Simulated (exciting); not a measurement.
Consider LiCl, space group Fm-3m.

```xyz
2
Lattice="0.0000 2.5648 2.5648 2.5648 0.0000 2.5648 2.5648 2.5648 0.0000" Properties=species:S:1:pos:R:3 pbc="T T T"
Cl    2.5648    2.5648    2.5648
Li    0.0000    0.0000    0.0000
```

Absorber: atom 1, with 6 Li at 2.56 Å (octahedral, site symmetry m-3m). Method: exciting, all-electron LAPW+lo, LDA, exchange and screened direct term (singlet BSE), 5×5×5 shifted k points, 15 conduction bands, |G+q| up to 3 bohr⁻¹, full RPA screening with nempty = 35, Lorentzian half width 0.45 eV.

The database entry behind the starting cell differs from later determinations by our own check (0.1 to 0.3 % short, probably kX units), so it need not match the best structure at ambient conditions.

Question: What does the Cl K spectrum look like, and is there a bound core exciton?

Bound core exciton? Undecided on this mesh: the first bright state (over 5 % of the brightest) lies at -0.42 eV from the Kohn–Sham onset and at -0.68 eV from the lowest bare transition of its own mesh; weaker or dark states reach down to -1.71 eV. Maxima (height): 0.0 eV (1.00), 11.6 eV (0.19) and 13.6 eV (0.22).

Energy from the Kohn–Sham onset, core level to the lowest empty state found on the meshes used; Im ε in relative units:

| E (eV) | Im ε |
| --- | --- |
| -4.0 | 0.02 |
| -3.5 | 0.03 |
| -3.0 | 0.04 |
| -2.5 | 0.05 |
| -2.0 | 0.08 |
| -1.5 | 0.12 |
| -1.0 | 0.24 |
| -0.5 | 0.58 |
| 0.0 | 0.99 |
| 0.5 | 0.90 |
| 1.0 | 0.84 |
| 1.5 | 0.80 |
| 2.0 | 0.66 |
| 2.5 | 0.47 |
| 3.0 | 0.37 |
| 3.5 | 0.31 |
| 4.0 | 0.23 |
| 4.5 | 0.17 |
| 5.0 | 0.15 |
| 5.5 | 0.13 |
| 6.0 | 0.12 |
| 6.5 | 0.13 |
| 7.0 | 0.13 |
| 7.5 | 0.10 |
| 8.0 | 0.08 |
| 8.5 | 0.08 |
| 9.0 | 0.08 |
| 9.5 | 0.08 |
| 10.0 | 0.09 |
| 10.5 | 0.11 |
| 11.0 | 0.15 |
| 11.5 | 0.19 |
| 12.0 | 0.18 |
| 12.5 | 0.18 |
| 13.0 | 0.19 |
| 13.5 | 0.22 |
| 14.0 | 0.19 |
| 14.5 | 0.17 |
| 15.0 | 0.18 |
| 15.5 | 0.16 |
| 16.0 | 0.13 |
| 16.5 | 0.12 |
| 17.0 | 0.11 |
| 17.5 | 0.11 |

Binding energies aren't converged on 125 k points. The kernel cutoff is low for a compact core orbital, so the effect of exchange is a lower bound. The zero comes from the unshifted 5×5×5 ground-state mesh; it is exact only where the band minimum lies on that mesh. The Kohn–Sham onset, 2739 eV, is no photon energy: the scale needs a rigid shift. Bands and screening come from semilocal DFT, whose small gap overscreens. Vibrations and energy-dependent lifetimes are left out. The structure is a published determination, not relaxed.

Measured cost of this study's runs, whether or not they are used above (exciting, LDA, LAPW, LiCl, 2 atoms, k-mesh 5×5×5), all on 2 MPI ranks of Arm Neoverse V1, shared host:

| run | empty bands | runs | wall time |
| --- | --- | --- | --- |
| SCF | – | 2 | 7.5 to 9 s each |
| core-level BSE | 15 | 1 | 13 min |

Each time is that of one step. Some steps read the files of earlier runs, which need not all be listed here.

[Banner, clock and machine lines of the logs are left out without a mark of their own.]

[Logs are printed without paths, hosts, clocks, repeated set-up lines and the standing remarks that a program may print on its own settings, such as how far it seeks lower states.]

[Hosts, paths, dates, database ids (printed as entryN), source tags and the programs' standing remarks are cut or masked in the printed files.]
